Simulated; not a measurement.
# BaLiF3 (Pm-3m): the host for defect calculations

Aim: the runs on the perfect crystal BaLiF3 (Pm-3m) that a defect calculation needs first.

Main program and level: unnamed code; plane-wave PAW DFT, PBEsol; relaxation of the host's cell and atoms; PAW set soft_1, in the first sound run; inputs show where later runs differ.

## (1) Starting point

It takes space group Pm-3m (No. 221, cubic). Conventional cell: a = 3.989 Å, b = 3.989 Å, c = 3.989 Å, α = 90.00°, β = 90.00°, γ = 90.00°. Nearest to Ba lie 12 F at 2.82 Å. Nearest to Li lie 6 F at 1.99 Å. Nearest to F lie 2 Li at 1.99 Å and 4 Ba at 2.82 Å. Farther neighbours and most contacts between anions are not listed.

## (2) Host cell relaxation

Cell and atoms are relaxed together, until forces and stress fall under their thresholds.

The input, cell/input.yaml:

```yaml
crystal:
  lattice:
    - [3.9885816, 0.0, 0.0]
    - [0.0, 3.9885816, 0.0]
    - [0.0, 0.0, 3.9885816]
  atoms:
    - { symbol: Ba, position: [0.0, 0.0, 0.0] }
    - { symbol: Li, position: [0.5, 0.5, 0.5] }
    - { symbol: F, position: [0.0, 0.5, 0.5] }
    - { symbol: F, position: [0.5, 0.5, 0.0] }
    - { symbol: F, position: [0.5, 0.0, 0.5] }
basis:
  ecutwfc: 420
  xc_grid: 2
hamiltonian:
  xc: pbesol
  pseudopotentials: { kind: paw, paw: { folder: soft_1 }, xc_functional: pbe }
kpoints:
  mp_grid: { grid: [7, 7, 7] }
scf:
  occupations: { method: fixed }
  max_iter: 100
relax:
  f_tol: 0.005
  max_steps: 60
  cell: {}
output:
  forces: true
  stress: true
checkpoint:
  write: "../cell.run"
  compress: false
  write_wavefunctions: false
  write_every: 100000
```

Launch:

```bash
dft run input.yaml --threads 4 --pin off --max-ram 17899MiB --backend cpu --events-out ev --progress --plain --runs-dir out
```

Numbers of over 12 decimals in the logs are rounded to 6 here.

Log:

```text
[... repeated set-up lines and file paths are left out, and long positions are rounded to six places ...]
Engine: dft, x86_64-unknown-linux-gnu
Pseudopotentials: kind: paw
Pseudopotential: Ba, paw, valence charge 10, recommended cutoff 420 eV (normal), soft_1/Ba.paw
Pseudopotential: Li, paw, valence charge 3, recommended cutoff 420 eV (normal), soft_1/Li.paw
Pseudopotential: F, paw, valence charge 7, recommended cutoff 420 eV (normal), soft_1/F.paw
Functional definition: PBEsol
  exchange = pbesol_x
  correlation = pbesol_c
Crystal: 5 atoms, lattice volume = 63.453 Å³
Basis set: ecut = 420 eV, 1237 PW (Γ), exchange–correlation on 54×54×54 points (8 copies of the dense FFT grid, shifted against one another)
Bands: 22, of which v1, the nominal top of the filled ones, is band 17 counted from 1 (16 counted from 0)
Symmetry: 48 space group operations
Space group: Pm-3m (ITA 221), of the structure as read, at distance tolerance 4.0e-5 Å
k-points: 20 of 343
Non-local potential: Ba, projectors of the file, l = 0: 3, l = 1: 2, l = 2: 2, l = 3: 2
Non-local potential: Li, projectors of the file, l = 0: 3, l = 1: 2, l = 2: 1
Non-local potential: F, projectors of the file, l = 0: 2, l = 1: 2, l = 2: 1
PAW form: soft (Blöchl's): semilocal exchange-correlation on the pseudo side does not see the compensation charge
PAW frozen core: Ba, regenerated for the run's functional, and the local potential with it (the file was generated under x = pbe(κ = 0.804, μ = 0.219515), c = pbe(β = 0.066725))
PAW frozen core: F, regenerated for the run's functional, and the local potential with it (the file was generated under x = pbe(κ = 0.804, μ = 0.219515), c = pbe(β = 0.066725))
PAW one-centre angular grid: Ba, 194 points (default); XC on 64 Gauss nodes
PAW one-centre angular grid: Li, 110 points (default); XC on 64 Gauss nodes
PAW one-centre angular grid: F, 110 points (default); XC on 64 Gauss nodes
Initial density: superposition of atomic densities (chi_scale 0.1, normalization cell, long waves kept (reshape's long-wave potential 0.00 eV rms))
Initial wavefunctions: pseudopotential atomic-orbital guess
Functional: x = pbesol(κ = 0.804, μ = 0.123457), c = pbesol(β = 0.046)
SCF iter   1: F=—  HF=-8479.324196 eV  |F-HF|=—  |Δ(HF+E_count)|=         —  Δρ=1.41e-1  dr2=1.12e1  ethr=3.10e-3  ⟨swp⟩=5.9  Hψ=2109  notcnv=0  defer=52
preconditioner: auto → Resta (q_TF=auto, 2.459 Å⁻¹)  ε∞=4.5  [insulator: Δε(μ)=3.339 eV  Ē_g=13.620 eV  n_scr=18 (ndim 8)  ℏωp=25.5 eV  f_vac=0.000  ε∞_Penn≈4.5]
SCF iter   2: F=—  HF=-8476.598915 eV  |F-HF|=—  |Δ(HF+E_count)|=    2.73e0  Δρ=4.95e-2  dr2=1.03e0  ethr=3.10e-3  ⟨swp⟩=4.0  Hψ=1173  notcnv=0  defer=55
SCF iter   3: F=—  HF=-8476.407456 eV  |F-HF|=—  |Δ(HF+E_count)|=   1.91e-1  Δρ=1.86e-2  dr2=3.15e-1  ethr=3.02e-3  ⟨swp⟩=2.4  Hψ=687  notcnv=0  defer=37
automatic band count: iteration 3 solves 21 bands in place of 22: the levels show a gap, and the empty bands left out lie too high to hold charge; the band table lists the bands solved (type scf.n_extra_bands for more)
SCF iter   4: F=—  HF=-8476.321183 eV  |F-HF|=—  |Δ(HF+E_count)|=   8.63e-2  Δρ=3.75e-3  dr2=1.40e-2  ethr=9.27e-4  ⟨swp⟩=2.7  Hψ=794  notcnv=0  defer=37
SCF iter   5: F=—  HF=-8476.319373 eV  |F-HF|=—  |Δ(HF+E_count)|=   1.81e-3  Δρ=6.68e-4  dr2=2.47e-4  ethr=4.13e-5  ⟨swp⟩=2.9  Hψ=821  notcnv=0  defer=39
SCF iter   6: F=—  HF=-8476.319390 eV  |F-HF|=—  |Δ(HF+E_count)|=   1.74e-5  Δρ=1.05e-4  dr2=8.83e-6  ethr=7.26e-7  ⟨swp⟩=2.3  Hψ=694  notcnv=0  defer=39
SCF iter   7: F=—  HF=-8476.319315 eV  |F-HF|=—  |Δ(HF+E_count)|=   7.56e-5  Δρ=3.19e-5  dr2=7.71e-7  ethr=2.60e-8  ⟨swp⟩=2.0  Hψ=768  notcnv=0  defer=38
SCF iter   8: F=-8476.319314 eV  HF=-8476.319314 eV  |F-HF|=3.73e-9  |Δ(HF+E_count)|=   1.83e-7  Δρ=4.97e-6  dr2=1.23e-8  ethr=2.94e-10  ⟨swp⟩=4.4  Hψ=1509  notcnv=0
SCF 1 converged in 8 iterations: F = -8476.319314 eV  dr2 = 1.23e-8
  greatest PAW one-centre occupation: 1.000 electrons in one spin orbital (limit 2), on the Li atom at site 1 (counted from 0), in its partial waves of l = 0
relax step   1: F+E_penalty+E_count = -8476.31931435 eV  Δ(F+E_penalty+E_count) = +0.000e0 eV  max|allowed force component| = 1.240e-28 eV/Å  Δτ_max = 0.0000 Å  P = -1.680 GPa  Ω = 63.453 Å³  (8 SCF iters, dr2 threshold 1.00e-7 eV, accepted)
[... the SCF cycles and remarks between the steps are left out from here to the last step ...]
relax step   2: F+E_penalty+E_count = -8476.32986165 eV  Δ(F+E_penalty+E_count) = -1.055e-2 eV  max|allowed force component| = 8.816e-30 eV/Å  Δτ_max = 0.0000 Å  P = -0.086 GPa  Ω = 62.171 Å³  energy of the carried Pulay correction = +3.370e-3 eV  (5 SCF iters, dr2 threshold 5.00e-7 eV, accepted)
relax step   3: F+E_penalty+E_count = -8476.33005925 eV  Δ(F+E_penalty+E_count) = -1.976e-4 eV  max|allowed force component| = 9.808e-29 eV/Å  Δτ_max = 0.0000 Å  P = +0.003 GPa  Ω = 62.103 Å³  energy of the carried Pulay correction = +3.550e-3 eV  (4 SCF iters, dr2 threshold 1.85e-8 eV, accepted)
relax step   4: F+E_penalty+E_count = -8476.32706524 eV  Δ(F+E_penalty+E_count) = +2.994e-3 eV  max|allowed force component| = 3.839e-29 eV/Å  Δτ_max = 0.0000 Å  P = -0.096 GPa  Ω = 62.103 Å³  stress off target by 9.62e-2 GPa  SCF on the basis re-selected at this cell (its energy is not comparable with the rows above)  (6 SCF iters)
relax step   5: F+E_penalty+E_count = -8476.32727993 eV  Δ(F+E_penalty+E_count) = -2.147e-4 eV  max|allowed force component| = 5.049e-30 eV/Å  Δτ_max = 0.0000 Å  P = -0.001 GPa  Ω = 62.030 Å³  energy of the carried Pulay correction = +1.924e-4 eV  (4 SCF iters, dr2 threshold 2.31e-8 eV, accepted)
iter 1 solved again at ethr=2.88e-7 eV; its pass at ethr=3.10e-3 eV (dr2=9.78e-5 eV) is discarded
SCF iter   1: F=—  HF=-8476.327202 eV  |F-HF|=—  |Δ(HF+E_count)|=         —  Δρ=1.69e-5  dr2=4.87e-8  ethr=2.88e-7  ⟨swp⟩=2.8  Hψ=2923  notcnv=0  defer=60
eigensolver tolerance schedule: the retry pair's looser diagonalisation over-reported the residual by 2008.39 of it (diagonalisation noise at 0.23 of the residual, at the tolerance the schedule requests for it); [...]
SCF iter   2: F=—  HF=-8476.327129 eV  |F-HF|=—  |Δ(HF+E_count)|=   7.27e-5  Δρ=9.42e-6  dr2=3.62e-8  ethr=1.43e-10  ⟨swp⟩=3.0  Hψ=941  notcnv=0  defer=57
SCF iter   3: F=—  HF=-8476.327129 eV  |F-HF|=—  |Δ(HF+E_count)|=   7.28e-9  Δρ=4.76e-6  dr2=8.18e-9  ethr=1.07e-10  ⟨swp⟩=2.5  Hψ=679  notcnv=0  defer=57
SCF iter   4: F=—  HF=-8476.327129 eV  |F-HF|=—  |Δ(HF+E_count)|=  8.35e-10  Δρ=1.48e-6  dr2=1.17e-9  ethr=2.41e-11  ⟨swp⟩=2.0  Hψ=618  notcnv=0  defer=57
SCF iter   5: F=—  HF=-8476.327129 eV  |F-HF|=—  |Δ(HF+E_count)|=  2.46e-10  Δρ=4.89e-7  dr2=8.52e-11  ethr=3.44e-12  ⟨swp⟩=2.0  Hψ=760  notcnv=0  defer=57
SCF iter   6: F=-8476.327129 eV  HF=-8476.327129 eV  |F-HF|=1.82e-12  |Δ(HF+E_count)|=  5.46e-12  Δρ=9.06e-8  dr2=2.50e-12  ethr=1.00e-12  ⟨swp⟩=4.0  Hψ=1365  notcnv=0
SCF 6 converged in 6 iterations: F = -8476.327129 eV  dr2 = 2.50e-12
relax step   6: F+E_penalty+E_count = -8476.32712925 eV  Δ(F+E_penalty+E_count) = +1.507e-4 eV  max|allowed force component| = 7.389e-30 eV/Å  Δτ_max = 0.0000 Å  P = -0.005 GPa  Ω = 62.030 Å³  stress off target by 4.62e-3 GPa  SCF on the basis re-selected at this cell (its energy is not comparable with the rows above)  (6 SCF iters)
basis re-selected at this cell: Δ(F+E_penalty+E_count) = +1.507e-4 eV, ΔP = -0.003 GPa vs the last step (what re-selecting the basis moved, of the pressure what is left beyond the Pulay correction that the steps carried, after the strain that the cell walked [...]
SCF converged after 6 iterations
Free energy (F): -8476.327129 eV
Harris-Foulkes:  -8476.327129 eV  (|F-HF|=1.82e-12)
Internal energy: -8476.327129 eV  (E = F + TS)
E sigma→0 (E₀):  -8476.327129 eV
Fermi energy:    5.045646 eV
--- Per-component energies (eV) ---
  E_band       = -141.834086
  E_kinetic    = 771.767627
  E_local      = -1934.635959  (includes V_loc(G=0)·N_el)
  E_nonlocal   = 337.268248
  E_hartree    = 699.223057
  E_xc         = -436.325174
  E_vxc        = -437.802732  (∫ρ·V_xc dr)
  E_paw        = -5726.837082  (= ΣΔE_a)
  E_vpaw       = -276.879827  (= ΣTr[D̂ρ^β])
  E_aug_tail   = 0.002387  (compensation charges beyond the density's cutoff)
  E_ewald      = -2187.068998
  E_core_change = 0.278766  (= ΣΔE_core)
  E_smearing   = -0.000000  (= −TS)
  E_closure    = -0.000000  (closes the sum)
  Σ components = -8476.327129   (vs F -8476.327129, Δ=0.00e0)
--- Forces (eV/Å), atoms counted from 1 ---
  atom   1  Ba     0.00000000     0.00000000     0.00000000
  atom   2  Li    -0.00000000    -0.00000000    -0.00000000
  atom   3  F      0.00000000    -0.00000000    -0.00000000
  atom   4  F      0.00000000     0.00000000     0.00000000
  atom   5  F     -0.00000000     0.00000000     0.00000000
  max |Σ_I F_I| component: 5.13e-30 eV/Å
--- Stress (GPa, compression-positive) ---
       -0.004624       0.000000       0.000000
        0.000000      -0.004624      -0.000000
        0.000000      -0.000000      -0.004624
  P = ⅓ Tr σ = -0.0046 GPa (-0.046 kbar)
--- Relaxed structure (4 steps of the walk, 4 accepted, 2 SCFs on fresh bases) ---
  F+E_penalty+E_count = -8476.32712925 eV   max|allowed force component| = 7.389e-30 eV/Å   (the final SCF, on the basis selected at the relaxed cell)
  cell:  # Å, volume = 62.0302 Å³
    - [3.958534, 0, 0]
    - [0, 3.958534, 0]
    - [0, 0, 3.958534]
  atoms:
    - { symbol: Ba, position: [0, 0, 0] }
    - { symbol: Li, position: [0.5, 0.5, 0.5] }
    - { symbol: F, position: [0, 0.5, 0.5] }
    - { symbol: F, position: [0.5, 0.5, 0] }
    - { symbol: F, position: [0.5, 0, 0.5] }
```

It took 3.2 s on 4 threads of Intel Xeon Platinum 8559C (Emerald Rapids), shared host; peak memory 0.42 GiB; 7.5 s of CPU time.

Relaxation path:

| step | energy less that of the first step (eV) | largest force component (eV/Å) | pressure (GPa) | volume (Å³) |
| --- | --- | --- | --- | --- |
| 1 | 0.0000 | 0.0000 | -1.68 | 63.45 |
| 2 | -0.0105 | 0.0000 | -0.09 | 62.17 |
| 3 | -0.0107 | 0.0000 | 0.00 | 62.10 |
| 4 | -0.0078 | 0.0000 | -0.10 | 62.10 |
| 5 | -0.0080 | 0.0000 | 0.00 | 62.03 |
| 6* | -0.0078 | 0.0000 | 0.00 | 62.03 |

Relaxation steps marked * repeat the geometry before them on a plane-wave basis chosen anew for their cell, so energy and pressure can jump there. The log counts 2 steps on a newly chosen plane-wave basis, not all of them marked here; energy and pressure can jump at such steps.

Forces are held to the 48 operations that the run works with; a distortion that breaks them can't arise in this run.

| conventional cell, symmetrised | before | after | change |
| --- | --- | --- | --- |
| a (Å) | 3.989 | 3.959 | -0.8 % |
| b (Å) | 3.989 | 3.959 | -0.8 % |
| c (Å) | 3.989 | 3.959 | -0.8 % |
| volume (Å³/atom) | 12.69 | 12.41 | -2.2 % |

The relaxed structure:

```xyz
5
Lattice="3.9585 0.0000 0.0000 0.0000 3.9585 0.0000 0.0000 0.0000 3.9585" Properties=species:S:1:pos:R:3 pbc="T T T"
Ba    0.0000    0.0000    0.0000
Li    1.9793    1.9793    1.9793
F     0.0000    1.9793    1.9793
F     1.9793    1.9793    0.0000
F     1.9793    0.0000    1.9793
```

This step gave:

- pressure: -0.004624 GPa

The relaxation ends with a pressure of 0.00 GPa.

## (3) Dielectric tensors of the host

The response to a uniform electric field gives the electronic dielectric tensor.

This step: plane-wave PAW DFPT, PBEsol; dielectric tensors, Born charges and zone-centre modes of the host; PAW set soft_1.

The input, eps/input.yaml:

```yaml
crystal:
  lattice:
    - [3.95853372, 0.0, 0.0]
    - [0.0, 3.95853372, 0.0]
    - [0.0, 0.0, 3.95853372]
  atoms:
    - { symbol: Ba, position: [0.0, 0.0, 0.0] }
    - { symbol: Li, position: [0.5, 0.5, 0.5] }
    - { symbol: F, position: [0.0, 0.5, 0.5] }
    - { symbol: F, position: [0.5, 0.5, 0.0] }
    - { symbol: F, position: [0.5, 0.0, 0.5] }
basis:
  ecutwfc: 420
hamiltonian:
  xc: pbesol
  pseudopotentials: { kind: paw, paw: { folder: soft_1 }, xc_functional: pbe }
kpoints:
  mp_grid: { grid: [6, 6, 6] }
scf:
  occupations: { method: fixed }
  max_iter: 100
phonons:
  method: dfpt
  dielectric: true
  rigid_motions: translations
```

Log:

```text
[...]
Crystal: 5 atoms, lattice volume = 62.030 Å³
Basis set: ecut = 420 eV, 1213 PW (Γ), exchange–correlation on 54×54×54 points (8 copies of the dense FFT grid, shifted against one another)
Bands: 22, of which v1, the nominal top of the filled ones, is band 17 counted from 1 (16 counted from 0)
Symmetry: 48 space group operations
k-points: 80 of 216 (irreducible under 2 space group operations, time reversal used)
[...]
SCF iter   1: F=—  HF=-8479.276210 eV  |F-HF|=—  |Δ(HF+E_count)|=         —  Δρ=1.41e-1  dr2=1.09e1  ethr=3.10e-3  ⟨swp⟩=6.0  Hψ=8191  notcnv=0  defer=201
[...]
SCF iter  10: F=-8476.327149 eV  HF=-8476.327149 eV  |F-HF|=3.64e-12  |Δ(HF+E_count)|=  4.00e-11  Δρ=1.01e-7  dr2=5.16e-12  ethr=1.00e-12  ⟨swp⟩=14.0  Hψ=14770  notcnv=0
SCF 1 converged in 10 iterations: F = -8476.327149 eV  dr2 = 5.16e-12
[...]
DFPT response loops at Γ: preconditioner auto → none (the input reference at scf.mixing.eps_inf says where Resta's filter doesn't serve); β = 0.50; Broyden in place of MSR1
SCF converged after 10 iterations
Free energy (F): -8476.327149 eV
[...]
Internal energy: -8476.327149 eV  (E = F + TS)
E sigma→0 (E₀):  -8476.327149 eV
Fermi energy:    5.045648 eV
[...]
--- Band table (eV; the first three rows and the last of 80) ---
[...]
[... further k-points left out ...]
--- Phonons (Γ-DFPT): 4 representative perturbations + reference, on 80 of 216 k-points (Σ response iterations 12) ---
  k mesh reduced under 2 symmetry operations, with k and −k counted as one. Each operation leaves every solved perturbation unchanged. A smaller set is not considered because the run solves the response to a homogeneous field
  ASR residual: 8.963e-4 → 0.000e0 eV/Å²; symmetrization residual: 4.353e-6 eV/Å²
  ASR residual per site (eV/Å²): 2.99e-5 8.96e-4 6.30e-4 6.30e-4 6.30e-4
  Γ frequencies (cm⁻¹): 0.00 0.00 0.00 125.67 125.67 125.67 180.76 180.76 180.76 318.75 318.75 318.75 383.23 383.23 383.23
  ε∞ (high-frequency dielectric tensor):
        2.685025     0.000000     0.000000
       -0.000000     2.685025     0.000000
       -0.000000     0.000000     2.685025
  ε⁰ (static dielectric tensor: ions relaxed, cell fixed):
       15.736866     0.000000    -0.000000
        0.000000    15.736866    -0.000000
       -0.000000    -0.000000    15.736866
  ε⁰ − ε∞ (ionic part):
       13.051840     0.000000    -0.000000
        0.000000    13.051840    -0.000000
       -0.000000    -0.000000    13.051840
  softest optical mode at Γ: 125.67 cm⁻¹; the repairs (sum rule, projections) moved no ω² at Γ by more than (6.14 cm⁻¹)²
  Born effective charges Z* (e; rows j = field, columns β = displacement):
    site 0:
         2.77876    0.00000    0.00000
         0.00000    2.77876    0.00000
         0.00000    0.00000    2.77876
    site 1:
         1.04690    0.00000    0.00000
         0.00000    1.04690    0.00000
         0.00000    0.00000    1.04690
    site 2:
        -1.03122   -0.00000    0.00000
        -0.00000   -1.39722    0.00000
         0.00000    0.00000   -1.39722
    site 3:
        -1.39722    0.00000   -0.00000
        -0.00000   -1.39722    0.00000
         0.00000   -0.00000   -1.03122
    site 4:
        -1.39722    0.00000    0.00000
         0.00000   -1.03122    0.00000
         0.00000    0.00000   -1.39722
  Z* charge neutrality: 1.191e-5 e pre-enforcement
  k-mesh period / interband length: 23.8 Å / 0.94 Å = 25.23 at k = (0.0000, 0.0000, 0.0000), direct gap 6.617 eV — 14 or more, which is no proof of convergence
  optical modes at Γ without the LO–TO term, one row a degenerate level:
      ω (cm⁻¹)  modes    IR ((D/Å)²/amu)
        125.67      3            16.0967
        180.76      3             0.0000
        318.75      3             1.6303
        383.23      3            15.1931
  optical modes at Γ + LO–TO along q̂ = [1.0000, 0.0000, 0.0000]:
      ω (cm⁻¹)  modes    IR ((D/Å)²/amu)
        125.67      2            10.7312
        180.76      3             0.0000
        230.68      1             1.3138
        318.75      2             1.0869
        324.76      1             0.1525
        383.23      2            10.1287
        496.09      1             9.5071
  optical modes at Γ + LO–TO along q̂ = [0.0000, 1.0000, 0.0000]:
      ω (cm⁻¹)  modes    IR ((D/Å)²/amu)
        125.67      2            10.7312
        180.76      3             0.0000
        230.68      1             1.3138
        318.75      2             1.0869
        324.76      1             0.1525
        383.23      2            10.1287
        496.09      1             9.5071
  optical modes at Γ + LO–TO along q̂ = [0.0000, 0.0000, 1.0000]:
      ω (cm⁻¹)  modes    IR ((D/Å)²/amu)
        125.67      2            10.7312
        180.76      3             0.0000
        230.68      1             1.3138
        318.75      2             1.0869
        324.76      1             0.1525
        383.23      2            10.1287
        496.09      1             9.5071
```

Elapsed: 11 s, on 4 threads; peak memory 0.78 GiB.

The column dr2 measures how far the density is from self-consistency, as an energy; F and HF (Harris–Foulkes) agree once it is small.

Electronic dielectric tensor:

```
2.69 0.00 0.00
0.00 2.69 0.00
0.00 0.00 2.69
```

Static dielectric tensor:

```
15.74  0.00  0.00
 0.00 15.74  0.00
 0.00  0.00 15.74
```

The electronic dielectric tensor is isotropic, 2.69. The static dielectric tensor is isotropic, 15.74.

[end of part 1 of 3]

[Logs are printed without paths, hosts, clocks, repeated set-up lines and the standing remarks that a program may print on its own settings, such as how far it seeks lower states.]

[Hosts, paths, dates, database ids (printed as entryN), source tags and the programs' standing remarks are cut or masked in the printed files.]

[Runs of the host that timed out are not shown.]

[For some hosts the program warned that the k-mesh of the response run may be too coarse for force constants and the static dielectric constant; such warnings are not always shown.]
